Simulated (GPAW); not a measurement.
# MgSe (F-43m): G0W0 on several meshes in GPAW

How does the mesh move the gap of MgSe (F-43m)?

Main program and level: GPAW 26.7.0; LDA and many-body steps on it, plane waves.

## (1) The structure

It takes space group F-43m (No. 216, cubic). Conventional cell: a = 5.938 Å, b = 5.938 Å, c = 5.938 Å, α = 90.00°, β = 90.00°, γ = 90.00°. Mg has 4 Se at 2.57 Å nearest. Nearest to Se lie 4 Mg at 2.57 Å. Farther neighbours and most contacts between anions are not listed.

Structure file:

```xyz
2
Lattice="0.0000 2.9689 2.9689 2.9689 0.0000 2.9689 2.9689 2.9689 0.0000" Properties=species:S:1:pos:R:3 pbc="T T T"
Mg    0.0000    0.0000    0.0000
Se    1.4845    1.4845    1.4845
```

The cell and positions are those that the Materials Project relaxed with its own functionals (PBE, PBE+U or r2SCAN), kept fixed. This is not the form that MgSe usually takes at ambient conditions.

## (2) Empty states on the mesh, 4×4×4 mesh, 479 bands

This step: GPAW 26.7.0; DFT, LDA, plane waves, PAW.

The sums over transitions need many empty states on a uniform mesh; this step solves for them.

The input, run.py:

```python
import json
import numpy as np
from gpaw.mpi import world
from gpaw import GPAW

calc = GPAW('gs.gpw').fixed_density(kpts={'size': (4, 4, 4), 'gamma': True},
    parallel={'domain': 1, 'band': 1},
    txt='nscf.txt')
calc.diagonalize_full_hamiltonian(nbands=479)
calc.write('full.gpw', mode='all')
res = {}
kpts = calc.get_ibz_k_points()
res['kpts'] = kpts
res['eigenvalues'] = [calc.get_eigenvalues(kpt=k) for k in range(len(kpts))]
res['n_electrons'] = calc.get_number_of_electrons()

if world.rank == 0:
    with open('result.json', 'w') as f:
        json.dump(res, f, default=lambda x: x.tolist())
```

Started as:

```
mpirun -n 4 gpaw python run.py
```

Numbers of over 12 decimals in the logs are rounded to 6 here.

The program printed:

```text
Diagonalizing LCAO Hamiltonian
Converting LCAO to pw mode
convergence criteria:
- Maximum integral of absolute [eigenst]ate change: 4e-08 eV^2 / valence electron
maximum number of iterations: 100

SCF iterations
|iter     |     time |      energy | eigst |  dens |
|iter:   1|  |             | +0.75 |       |
|iter:   2|  |             | -0.38 |       |
|iter:   3|  |             | -1.67 |       |
|iter:   4|  |             | -3.44 |       |
|iter:   5|  |             | -4.67 |       |
|iter:   6|  |             | -6.10 |       |
|iter:   7|  |             | -7.06 |       |
|iter:   8|  |             | -7.90c|       |
SCF steps: 8
  __  _  _
 | _ |_)|_||  |
 |__||  | ||/\| - 26.7.0

Input parameters:
  mode=PW(ecut=450.000000),
  convergence={'density': 1e-06, 'bands': -3},
  gpts=array([21, 21, 21]),
  kpts=MonkhorstPack(size=(4, 4, 4), gamma=True),
  maxiter=100,
  nbands=15,
  occupations=Occupations(name='fermi-dirac', width=0.001, fixmagmom=False),
  parallel={'domain': 1, 'band': 1},
  xc=XC(name='LDA')
Matrix size: 1139x1139
# Writing to full.gpw (mode='all')
  [... matrices ...]

timing:  # [seconds]
  Total: 3.683  # ━━━━━━━━━━━━━━━━━━━━━━━━━━━━━━━━━━━━━━━━━━━━━━━━━━━━━━━━━━━
```

Run time: 6.2 s. Hardware: 4 MPI ranks of Arm Neoverse V2, shared host; peak memory 0.95 GiB; 24 s of CPU time.

This step gave:

```yaml
gap: 2.412 eV
k_of_the_valence_top: 0, 0, 0
k_of_the_conduction_bottom: 0, 0, 0
least_direct_gap: 2.412 eV
k_points_computed: 8
lowest_point_of_the_top_converged_band_above_the_valence_top: 240.1260 eV
```

On this mesh the gap is 2.412 eV.

## (3) 4×4×4

G0W0 replaces the xc potential by the self-energy, built once from these orbitals. Only a window of levels is corrected, while the sums run over the empty bands that the input names.

This step: G0W0 on LDA, plane waves, PAW.

The input, run.py:

```python
import json
import numpy as np
from gpaw.mpi import world
from gpaw.response.g0w0 import G0W0

gw = G0W0('full.gpw',
    filename='gw',
    kpts=[0],
    bands=(6, 10),
    ecut=75,
    nbands=77,
    integrate_gamma='WS',
    ppa=True)
gw.calculate()
res = {mode: {k: v for k, v in r.items() if k != 'sigma_eskwn'}
       for mode, r in gw.all_results.items()}

if world.rank == 0:
    with open('result.json', 'w') as f:
        json.dump(res, f, default=lambda x: x.tolist())
```

Started as:

```
mpirun -n 4 gpaw python run.py
```

The program printed:

```text
Using integrator: PointIntegrator
FrequencyGridDescriptor(from 0.000+0.000j to 0.000+27.211j eV, 2 points)
Nonperiodic BCs:  [False False False]
Using integrator: PointIntegrator
FrequencyGridDescriptor(from 0.000+0.000j to 0.000+27.211j eV, 2 points)
Nonperiodic BCs:  [False False False]
  ___  _ _ _
 |   || | | |
 | | || | | |
 |__ ||_____|
 |___|

BZ k-points: Symmetries present (total): 24

  [... matrices ...]
64 k-points: 4 x 4 x 4 Monkhorst-Pack grid + [1/8,1/8,1/8]
8 k-points in the irreducible part of the Brillouin zone
       k-points in crystal coordinates                weights
   0:     0.00000000    0.00000000    0.00000000          1/64
   1:     0.25000000    0.25000000    0.00000000          6/64
   2:     0.25000000    0.25000000    0.25000000          8/64
   3:     0.50000000    0.25000000   -0.25000000          6/64
   4:     0.50000000    0.25000000    0.25000000         12/64
   5:     0.50000000    0.50000000    0.00000000          3/64
   6:     0.50000000    0.50000000    0.25000000         24/64
   7:     0.50000000    0.50000000    0.50000000          4/64

Distributing spins, k-points and bands (1 x 1 x 4) over 4 processes
Number of blocks: 1

Quasi particle states:
k-points (IBZ indices): [0]
Band range: (6, 10)
  [... matrices ...]
Computational parameters:
Plane wave cut-off: 75 eV
Number of bands: 77
Coulomb cutoff: None
Broadening: 0.1 eV

fxc modes: GW
Kernel: RPA
Using Godby-Needs plasmon-pole approximation:
  Fitting energy: i*E0, E0 = 1.000 Hartree
Summing all q:

Calculating screened Coulomb potential
No Coulomb truncation
FrequencyGridDescriptor(from 0.000+0.000j to 0.000+27.211j eV, 2 points)
Removing empty qpoint cache files...

Calculating chi0 body with:
    Ground state adapter containing:
    Number of spins: 1
    Number of kpoints: 64
    Number of irreducible kpoints: 8
    Number of completely occupied states: 8
    Number of partially occupied states: 8
    Occupied states memory: 1.130493 M / cpu

    Linear response parametrization:
    q_c: [0.0, 0.0, 0.0]
    Number of frequency points: 2
    Planewave cutoff: 75.0
    Number of bands: 77
    Number of planewaves: 65
    Broadening (eta): 1e-06
    comm.size: 4
    kncomm.size: 4
    blockcomm.size: 1

    Memory estimate of potentially large arrays:
        chi0_wGG: 0.128937 M / cpu
Integrating chi0 body.

Symmetries of q_c:
    Direct symmetries (Uq -> q): 24
    Indirect symmetries (TUq -> q): 24
In total 48 allowed symmetries.

  [... matrices ...]
8 groups of equivalent kpoints. 87.5% reduction.

Integral kind: response function
Integrating chi0 head and wings.

Symmetries of q_c:
    Direct symmetries (Uq -> q): 24
    Indirect symmetries (TUq -> q): 24
In total 48 allowed symmetries.

  [... matrices ...]
8 groups of equivalent kpoints. 87.5% reduction.

Integral kind: response function wings

Calculating chi0 body with:
    Ground state adapter containing:
    Number of spins: 1
    Number of kpoints: 64
    Number of irreducible kpoints: 8
    Number of completely occupied states: 8
    Number of partially occupied states: 8
    Occupied states memory: 1.130493 M / cpu

    Linear response parametrization:
[... the further q-points ...]

Results:
f:      Occupation numbers
eps:     KS-eigenvalues [eV]
vxc:     KS vxc [eV]
exx:     Exact exchange [eV]
sigma:   Self-energies [eV]
dsigma:  Self-energy derivatives
Z:       Renormalization factors
qp:      QP-energies [eV]

k-point 0 (0): (0.000, 0.000, 0.000)                GW
band       f     eps     vxc     exx   sigma  dsigma       Z      qp
                                                                   GW
   6   1.000   1.786 -14.868 -17.469   1.841  -0.264   0.791   1.185
   7   1.000   1.786 -14.868 -17.469   1.841  -0.264   0.791   1.185
   8   0.000   4.198 -11.057  -6.891  -3.146  -0.220   0.820   5.035
   9   0.000   8.802 -10.300  -5.319  -3.908  -0.239   0.807   9.669
```

Wall time 10 s (4 MPI ranks); peak memory 1.1 GiB.

Numbers from this step:

```yaml
g0w0_gap_on_the_points_computed: 3.849 eV
least_direct_g0w0_gap_on_the_computed_points: 3.849 eV
z_at_the_valence_top: 0.7912
z_at_the_conduction_bottom: 0.8198
starting_gap_on_the_mesh: 2.412 eV
k_of_the_valence_top: 0, 0, 0
k_of_the_conduction_bottom: 0, 0, 0
```

The gap on the mesh goes from 2.41 eV to 3.85 eV, a correction of +1.44 eV.

## (4) Empty states on the mesh, 6×6×6 mesh, 87 bands

This step: DFT, LDA, plane waves, PAW.

The input, run.py:

```python
import json
import numpy as np
from gpaw.mpi import world
from gpaw import GPAW

calc = GPAW('gs.gpw').fixed_density(kpts={'size': (6, 6, 6), 'gamma': True},
    parallel={'domain': 1, 'band': 1},
    txt='nscf.txt')
calc.diagonalize_full_hamiltonian(nbands=87)
calc.write('full.gpw', mode='all')
res = {}
kpts = calc.get_ibz_k_points()
res['kpts'] = kpts
res['eigenvalues'] = [calc.get_eigenvalues(kpt=k) for k in range(len(kpts))]
res['n_electrons'] = calc.get_number_of_electrons()

if world.rank == 0:
    with open('result.json', 'w') as f:
        json.dump(res, f, default=lambda x: x.tolist())
```

Started as:

```
mpirun -n 4 gpaw python run.py
```

The program printed:

```text
Diagonalizing LCAO Hamiltonian
Converting LCAO to pw mode
convergence criteria:
- Maximum integral of absolute [eigenst]ate change: 4e-08 eV^2 / valence electron
maximum number of iterations: 100

SCF iterations
|iter     |     time |      energy | eigst |  dens |
|iter:   1|  |             | +0.77 |       |
|iter:   2|  |             | -0.26 |       |
|iter:   3|  |             | -1.54 |       |
|iter:   4|  |             | -3.21 |       |
|iter:   5|  |             | -4.38 |       |
|iter:   6|  |             | -5.78 |       |
|iter:   7|  |             | -6.82 |       |
|iter:   8|  |             | -7.94c|       |
SCF steps: 8
  __  _  _
 | _ |_)|_||  |
 |__||  | ||/\| - 26.7.0

Input parameters:
  mode=PW(ecut=450.000000),
  convergence={'density': 1e-06, 'bands': -3},
  gpts=array([21, 21, 21]),
  kpts=MonkhorstPack(size=(6, 6, 6), gamma=True),
  maxiter=100,
  nbands=15,
  occupations=Occupations(name='fermi-dirac', width=0.001, fixmagmom=False),
  parallel={'domain': 1, 'band': 1},
  xc=XC(name='LDA')
Matrix size: 1154x1154
# Writing to full.gpw (mode='all')
  [... matrices ...]

timing:  # [seconds]
  Total: 5.580  # ━━━━━━━━━━━━━━━━━━━━━━━━━━━━━━━━━━━━━━━━━━━━━━━━━━━━━━━━━━━
```

The job ended after 8.5 s (4 MPI ranks; peak memory 1.1 GiB; 34 s of CPU time).

Numbers from this step:

- gap: 2.412 eV
- k of the valence top: 0, 0, 0
- k of the conduction bottom: 0, 0, 0
- least direct gap: 2.412 eV
- k points computed: 16
- lowest point of the top converged band, above the valence top: 68.8918 eV

On this mesh the gap is 2.412 eV.

## (5) 6×6×6

This step: G0W0 on LDA, plane waves, PAW.

The input, run.py:

```python
import json
import numpy as np
from gpaw.mpi import world
from gpaw.response.g0w0 import G0W0

gw = G0W0('full.gpw',
    filename='gw',
    kpts=[0],
    bands=(6, 10),
    ecut=75,
    nbands=77,
    integrate_gamma='WS',
    ppa=True)
gw.calculate()
res = {mode: {k: v for k, v in r.items() if k != 'sigma_eskwn'}
       for mode, r in gw.all_results.items()}

if world.rank == 0:
    with open('result.json', 'w') as f:
        json.dump(res, f, default=lambda x: x.tolist())
```

Started as:

```
mpirun -n 4 gpaw python run.py
```

The program printed:

```text
Using integrator: PointIntegrator
FrequencyGridDescriptor(from 0.000+0.000j to 0.000+27.211j eV, 2 points)
Nonperiodic BCs:  [False False False]
Using integrator: PointIntegrator
FrequencyGridDescriptor(from 0.000+0.000j to 0.000+27.211j eV, 2 points)
Nonperiodic BCs:  [False False False]
  ___  _ _ _
 |   || | | |
 | | || | | |
 |__ ||_____|
 |___|

BZ k-points: Symmetries present (total): 24

  [... matrices ...]
216 k-points: 6 x 6 x 6 Monkhorst-Pack grid + [1/12,1/12,1/12]
16 k-points in the irreducible part of the Brillouin zone
       k-points in crystal coordinates                weights
   0:     0.00000000    0.00000000    0.00000000          1/216
   1:     0.16666667    0.16666667    0.00000000          6/216
   2:     0.16666667    0.16666667    0.16666667          8/216
[...]
9:     0.50000000    0.33333333   -0.16666667         12/216
          ...
  15:     0.50000000    0.50000000    0.50000000          4/216

Distributing spins, k-points and bands (1 x 1 x 4) over 4 processes
Number of blocks: 1

Quasi particle states:
k-points (IBZ indices): [0]
Band range: (6, 10)
  [... matrices ...]
Computational parameters:
Plane wave cut-off: 75 eV
Number of bands: 77
Coulomb cutoff: None
Broadening: 0.1 eV

fxc modes: GW
Kernel: RPA
Using Godby-Needs plasmon-pole approximation:
  Fitting energy: i*E0, E0 = 1.000 Hartree
Summing all q:

Calculating screened Coulomb potential
No Coulomb truncation
FrequencyGridDescriptor(from 0.000+0.000j to 0.000+27.211j eV, 2 points)
Removing empty qpoint cache files...

Calculating chi0 body with:
    Ground state adapter containing:
    Number of spins: 1
    Number of kpoints: 216
    Number of irreducible kpoints: 16
    Number of completely occupied states: 8
    Number of partially occupied states: 8
    Occupied states memory: 1.130493 M / cpu

    Linear response parametrization:
    q_c: [1.3877787807814457e-17, 1.3877787807814457e-17, 1.3877787807814457e-17]
    Number of frequency points: 2
    Planewave cutoff: 75.0
    Number of bands: 77
    Number of planewaves: 65
    Broadening (eta): 1e-06
    comm.size: 4
    kncomm.size: 4
    blockcomm.size: 1

    Memory estimate of potentially large arrays:
        chi0_wGG: 0.128937 M / cpu
Integrating chi0 body.

Symmetries of q_c:
    Direct symmetries (Uq -> q): 24
    Indirect symmetries (TUq -> q): 24
In total 48 allowed symmetries.

  [... matrices ...]
16 groups of equivalent kpoints. 92.592593% reduction.

Integral kind: response function
Integrating chi0 head and wings.

Symmetries of q_c:
    Direct symmetries (Uq -> q): 24
    Indirect symmetries (TUq -> q): 24
In total 48 allowed symmetries.

  [... matrices ...]
16 groups of equivalent kpoints. 92.592593% reduction.

Integral kind: response function wings

Calculating chi0 body with:
    Ground state adapter containing:
    Number of spins: 1
    Number of kpoints: 216
    Number of irreducible kpoints: 16
    Number of completely occupied states: 8
    Number of partially occupied states: 8
[... the further q-points ...]

Results:
f:      Occupation numbers
eps:     KS-eigenvalues [eV]
vxc:     KS vxc [eV]
exx:     Exact exchange [eV]
sigma:   Self-energies [eV]
dsigma:  Self-energy derivatives
Z:       Renormalization factors
qp:      QP-energies [eV]

k-point 0 (0): (0.000, 0.000, 0.000)                GW
band       f     eps     vxc     exx   sigma  dsigma       Z      qp
                                                                   GW
   6   1.000   1.786 -14.868 -17.388   1.768  -0.263   0.792   1.191
   7   1.000   1.786 -14.868 -17.388   1.768  -0.263   0.792   1.191
   8   0.000   4.198 -11.057  -7.029  -3.020  -0.217   0.822   5.027
   9   0.000   8.802 -10.300  -5.337  -3.880  -0.237   0.808   9.678
```

It took 43 s on 4 MPI ranks; peak memory 0.94 GiB; 2.9 min of CPU time.

This step gave:

* G0W0 gap on the points computed: 3.836 eV
* least direct G0W0 gap on the computed points: 3.836 eV
* Z at the valence top: 0.7918
* Z at the conduction bottom: 0.8219
* starting gap on the mesh: 2.412 eV
* k of the valence top: 0, 0, 0
* k of the conduction bottom: 0, 0, 0

Against G0W0 in GPAW (4×4×4 mesh, 77 bands, screening to 75 eV, Godby-Needs plasmon pole), the gap moves by −0.014 eV.

## (6) Side by side

Times are wall times on 4 MPI ranks of Arm Neoverse V2, shared host, good to a factor of about two.

```csv
run,mesh,bands,screening cutoff (eV),DFT gap (eV),gap on the mesh (eV),direct (eV),time
4×4×4,4×4×4,77,75,2.412,3.849,3.849,10 s
6×6×6,6×6×6,77,75,2.412,3.836,3.836,43 s
```

## (7) Outcome

```json
{
  "4×4×4": "3.849 eV",
  "6×6×6": "3.836 eV",
  "known limits": "not at the basis limit; no spin-orbit coupling; coarse k mesh"
}
```

What this shows: 6×6×6: −0.014 eV against 4×4×4. Bands and cutoff are finite, so the gap is not at the basis limit. The miss can reach some tenths of an eV and take either sign; the mesh is an error of its own. These stock PAW sets were not made for GW; the filled d or f shell of Se lies in the frozen core, which bears on start and correction. In the G0W0 runs levels were corrected at 1 k point alone, so a gap called «on the mesh» is the least over those, and an edge elsewhere would be missed. The 4×4×4 mesh is coarse for this cell, which bears on the long-range parts of exchange and screening. The many-body steps are scalar-relativistic: spin-orbit coupling is not in them.

[Paths, hosts, dates, memory and timing lines, banners, echoed tables and standing remarks are left out of the program output.]

[Logs are printed without paths, hosts, clocks, repeated set-up lines and the standing remarks that a program may print on its own settings, such as how far it seeks lower states.]

[Runs of the session that timed out or met a known fault of the program may be left out.]

[Hosts, paths, dates, database ids (printed as entryN), source tags and the programs' standing remarks are cut or masked in the printed files.]
